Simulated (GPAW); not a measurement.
# How CaS (Oldhamite) absorbs and reflects light, part 2 of 2

Wanted: where CaS (Oldhamite) starts to absorb, how strongly, and its refractive index. The cell comes from an older database entry, whose edges can differ from later determinations, mostly by under a per cent.

GPAW 26.7.0; DFT, PBE, plane-wave PAW (GPAW data sets), scalar-relativistic, RPA, optical limit.

So far. Step 2 (Ground state): There is a gap, 2.89 eV on this mesh (points off the mesh can give less), so no carriers' term is needed.

The database entry behind the starting cell differs from later determinations by our own check (0.1 to 0.3 % short, probably kX units), so it need not match the best structure at ambient conditions.

### 4. Dielectric function, RPA

Local fields let the induced charge screen the field inside the cell, which as a rule lowers ε, most along directions where the density is uneven.

This step: DFT, PBE, plane-wave PAW (GPAW data sets), scalar-relativistic, RPA, optical limit (GPAW 26.7.0).

Input file df.py:

```python
from gpaw.response.df import DielectricFunction

df = DielectricFunction('full.gpw', frequencies={'type': 'nonlinear', 'domega0': 0.03, 'omega2': 8},
                        ecut=50,
                        eta=0.15,
                        nbands=31,
                        txt='df.txt')
for direction in ['x']:
    df.get_dielectric_function(xc='RPA', direction=direction, filename=f'df_{direction}.csv')
```

Started as:

```sh
OMP_NUM_THREADS=1 python df.py
```

Numbers of over 12 decimals in the logs are rounded to 6 here.

The program printed:

```text
Using integrator: PointIntegrator
NonLinearFrequencyDescriptor(from 0.000 to 69.002 eV, 504 points)
Nonperiodic BCs:  [False False False]
Using integrator: PointIntegrator
NonLinearFrequencyDescriptor(from 0.000 to 69.002 eV, 504 points)
Nonperiodic BCs:  [False False False]

Calculating chi0 body with:
    Ground state adapter containing:
    Number of spins: 1
    Number of kpoints: 1331
    Number of irreducible kpoints: 56
    Number of completely occupied states: 8
    Number of partially occupied states: 8

    Linear response parametrization:
    q_c: [0.0, 0.0, 0.0]
    Number of frequency points: 504
    Planewave cutoff: 50.0
    Number of bands: 31
    Number of planewaves: 27
    Broadening (eta): 0.15

Integrating chi0 body.

Symmetries of q_c:
    Direct symmetries (Uq -> q): 48
    Indirect symmetries (TUq -> q): 0
In total 48 allowed symmetries.

56 groups of equivalent kpoints. 95.792637% reduction.

Integral kind: spectral function

Calculating chi0 optical extensions with:
    Ground state adapter containing:
    Number of spins: 1
    Number of kpoints: 1331
    Number of irreducible kpoints: 56
    Number of completely occupied states: 8
    Number of partially occupied states: 8

    Linear response parametrization:
    Number of frequency points: 504
    Planewave cutoff: 50.0
    Number of bands: 31
    Number of planewaves: 27
    Broadening (eta): 0.15
Integrating chi0 head and wings.

Symmetries of q_c:
    Direct symmetries (Uq -> q): 48
    Indirect symmetries (TUq -> q): 0
In total 48 allowed symmetries.

56 groups of equivalent kpoints. 95.792637% reduction.

Integral kind: spectral function wings
```

It took 8.7 s on 1 thread of Arm Neoverse V1, shared host; peak memory 0.21 GiB.

Read-outs, printed or worked out from the files:

- electronic dielectric constant ε∞, mean over x, y and z (by symmetry where fewer were run): 4.683
- main peak of Im epsilon, first axis: 5.929 eV

Some rows of df_x.csv (energy; Re and Im without local fields; Re and Im with them):

```text
0.000000, 5.395542, -0.000000, 4.683444, -0.000000
0.429336, 5.420468, 0.017636, 4.703004, 0.013831
0.878195, 5.502679, 0.038100, 4.767414, 0.029808
1.347938, 5.661122, 0.064926, 4.891111, 0.050555
1.840057, 5.934244, 0.105968, 5.102985, 0.081833
2.356191, 6.412218, 0.185553, 5.469685, 0.141220
2.898142, 7.393595, 0.459582, 6.207585, 0.340173
3.467895, 8.533644, 2.425000, 7.063667, 1.717688
4.067647, 7.637364, 4.463649, 6.742854, 3.226600
4.699832, 6.393044, 5.483625, 5.886333, 4.357886
5.367152, 4.477356, 6.592935, 4.384159, 5.472271
6.072622, 2.554228, 7.238156, 2.790450, 6.226319
6.819608, 1.031305, 6.895272, 1.593586, 5.919921
7.611886, -0.294413, 6.544083, 0.332048, 5.913616
8.453705, -1.557002, 4.161040, -1.065887, 3.836182
9.349861, -1.505628, 2.346691, -1.294491, 2.240320
10.305790, -0.105802, 1.784887, -0.094234, 1.282588
11.327680, 0.202757, 2.363770, 0.533221, 1.461944
12.422601, -0.829130, 1.674366, -0.106945, 1.729872
13.598673, -0.280875, 0.970772, -0.037527, 0.936252
```

Values under the direct gap are tails of Lorentzian lines. Im ε, E ∥ x against photon energy; read off at these points:

photon energy (eV), Im ε, E ∥ x and a bar:
```
    0.000       0.00 
    0.250       0.01 
    0.500       0.02 
    0.750       0.02 
    1.000       0.03 
    1.250       0.05 
    1.500       0.06 
    1.750       0.07 
    2.000       0.10 
    2.250       0.12 #
    2.500       0.17 #
    2.750       0.25 #
    3.000       0.45 ##
    3.250       1.04 #####
    3.500       1.82 ########
    3.750       2.35 ###########
    4.000       3.09 ##############
    4.250       3.53 ################
    4.500       4.07 ###################
    4.750       4.36 ####################
    5.000       5.12 #######################
    5.250       5.41 #########################
    5.318       5.50 #########################
    5.500       4.92 ######################
    5.750       5.72 ##########################
    5.918       6.58 ##############################
    6.000       6.48 ##############################
    6.250       5.48 #########################
    6.500       6.15 ############################
    6.602       6.34 #############################
    6.750       5.99 ###########################
    7.000       5.41 #########################
    7.250       5.69 ##########################
    7.438       6.11 ############################
    7.500       6.00 ###########################
    7.750       6.01 ###########################
    8.000       4.65 #####################
    8.250       3.99 ##################
    8.500       3.73 #################
    8.750       3.38 ###############
    9.000       2.80 #############
    9.250       2.45 ###########
    9.500       1.87 #########
    9.750       1.37 ######
   10.000       1.36 ######
   10.250       1.27 ######
   10.500       1.32 ######
   10.750       1.35 ######
   11.000       1.28 ######
   11.250       1.34 ######
   11.500       1.56 #######
   11.750       1.57 #######
   12.000       1.84 ########
   12.181       1.88 #########
   12.250       1.86 ########
   12.500       1.67 ########
   12.750       1.37 ######
   13.000       1.19 #####
   13.250       1.06 #####
   13.500       0.99 ####
   13.750       0.87 ####
```

Re ε, E ∥ x against photon energy:

```csv
photon energy (eV),"Re ε, E ∥ x"
0.0,4.68
0.5,4.71
1.0,4.79
1.5,4.95
2.0,5.20
2.5,5.62
3.0,6.43
3.5,7.04
4.0,6.81
4.5,6.40
5.0,5.55
5.5,4.07
6.0,3.23
6.5,2.93
7.0,1.34
7.5,0.577
8.0,-1.42
8.5,-1.05
9.0,-1.24
9.5,-1.21
10.0,-0.400
10.5,0.00638
11.0,0.191
11.5,0.389
12.0,0.351
12.5,-0.161
13.0,-0.142
13.5,-0.0597
```

Values under the direct gap are tails of Lorentzian lines. Loss function −Im 1/ε at q → 0, E ∥ x against energy loss; read off at these points:

| energy loss (eV) | loss function −Im 1/ε at q → 0, E ∥ x |
| --- | --- |
| 0.00 | 0 |
| 0.50 | 7.3e-4 |
| 1.00 | 0.00151 |
| 1.50 | 0.00240 |
| 2.00 | 0.00355 |
| 2.50 | 0.00536 |
| 3.00 | 0.0109 |
| 3.50 | 0.0344 |
| 4.00 | 0.0552 |
| 4.50 | 0.0708 |
| 5.00 | 0.0899 |
| 5.50 | 0.121 |
| 6.00 | 0.124 |
| 6.50 | 0.133 |
| 7.00 | 0.174 |
| 7.50 | 0.165 |
| 8.00 | 0.197 |
| 8.50 | 0.248 |
| 9.00 | 0.299 |
| 9.50 | 0.377 |
| 10.00 | 0.676 |
| 10.31 | 0.775 |
| 10.50 | 0.756 |
| 11.00 | 0.762 |
| 11.50 | 0.602 |
| 12.00 | 0.525 |
| 12.50 | 0.593 |
| 13.00 | 0.829 |
| 13.50 | 1.01 |
| 13.86 | 1.18 |

The reflectivity at normal incidence, E ∥ x has structure finer than the step of the table below, so its rows give means over 0.5 eV, whole bins alone (the curve runs from 0 to 14.0 eV). Peaks (eV: height): 7.97: 38.6, 9.48: 38.7, 12.75: 23.8.

The reflectivity at normal incidence, E ∥ x by photon energy; means over each step:

```
photon energy (eV)  reflectivity at normal incidence, E ∥ x (%)
               0.5                                         13.6
               1.0                                         13.9
               1.5                                         14.4
               2.0                                         15.2
               2.5                                         16.6
               3.0                                         19.0
               3.5                                         21.3
               4.0                                         22.6
               4.5                                         23.4
               5.0                                         24.8
               5.5                                         24.4
               6.0                                         27.7
               6.5                                         27.5
               7.0                                         28.0
               7.5                                         31.5
               8.0                                         36.2
               8.5                                         34.5
               9.0                                         36.5
               9.5                                         37.9
              10.0                                         26.5
              10.5                                         17.3
              11.0                                         13.5
              11.5                                         12.3
              12.0                                         15.2
              12.5                                         21.3
              13.0                                         21.3
              13.5                                         18.5
```

Refractive index n and extinction k against photon energy:

```csv
photon energy (eV),n,k
0.0,2.16,0
0.5,2.17,0.00373
1.0,2.19,0.00792
1.5,2.22,0.0132
2.0,2.28,0.0210
2.5,2.37,0.0357
3.0,2.54,0.0896
3.5,2.68,0.341
4.0,2.67,0.577
4.5,2.64,0.770
5.0,2.56,1.000
5.5,2.29,1.08
6.0,2.29,1.42
6.5,2.21,1.39
7.0,1.86,1.45
7.5,1.82,1.65
8.0,1.31,1.77
8.5,1.19,1.57
9.0,0.953,1.47
9.5,0.714,1.31
10.0,0.714,0.954
10.5,0.815,0.811
11.0,0.863,0.744
11.5,1.00,0.782
12.0,1.05,0.871
12.5,0.871,0.959
13.0,0.727,0.819
13.5,0.681,0.723
```

At chosen wavelengths:

```
wavelength (nm)     n      k  R (%)     1/α
           1550  2.18  0.006   13.8   20 µm
           1064  2.20  0.010   14.0  8.9 µm
            532  2.33  0.029   16.0  1.4 µm
            405  2.57  0.109   19.4  295 nm
            365  2.67  0.275   21.1  106 nm
            308  2.67  0.588   22.7   42 nm
            193  2.19  1.309   26.3   12 nm
```

Below the direct gap, k and the depth come from the tails of the Lorentzian lines, not from transitions.

Rows near the edge hang on the gap, which this functional as a rule makes too small, and phonon-assisted absorption is left out.

### 5. What came out

- electronic dielectric constant ε∞, mean over x, y and z (by symmetry where fewer were run) (RPA): 4.68
- main peak of Im epsilon, first axis: 5.93 eV

**Reading.** At this level (PBE, RPA) CaS has ε∞ = 4.68 and n = 2.18 at 1550 nm, and Im ε peaks at 5.9 eV. On the mesh the gap is 2.40 eV and the least direct gap 3.20 eV, so on this mesh the band edges lie at different points. Local fields change the static value along x from 5.40 to 4.68 (-13 %). Distinct maxima of Im ε, read by a parabola through the highest points, lie at 5.33 eV (5.5), 5.93 eV (6.6), 6.58 eV (6.4) and 7.41 eV (6.1). Excitons and phonon-assisted transitions are missing; PBE gaps are as a rule too small, which pulls the onset down and ε∞ up. The sum runs over mesh points, so small or evenly spaced maxima can still be ripples of the mesh.

[Machine, clock and banner lines and Python warnings are left out of the logs.]

[Logs are printed without paths, hosts, clocks, repeated set-up lines and the standing remarks that a program may print on its own settings, such as how far it seeks lower states.]

[Hosts, paths, dates, database ids (printed as entryN), source tags and the programs' standing remarks are cut or masked in the printed files.]
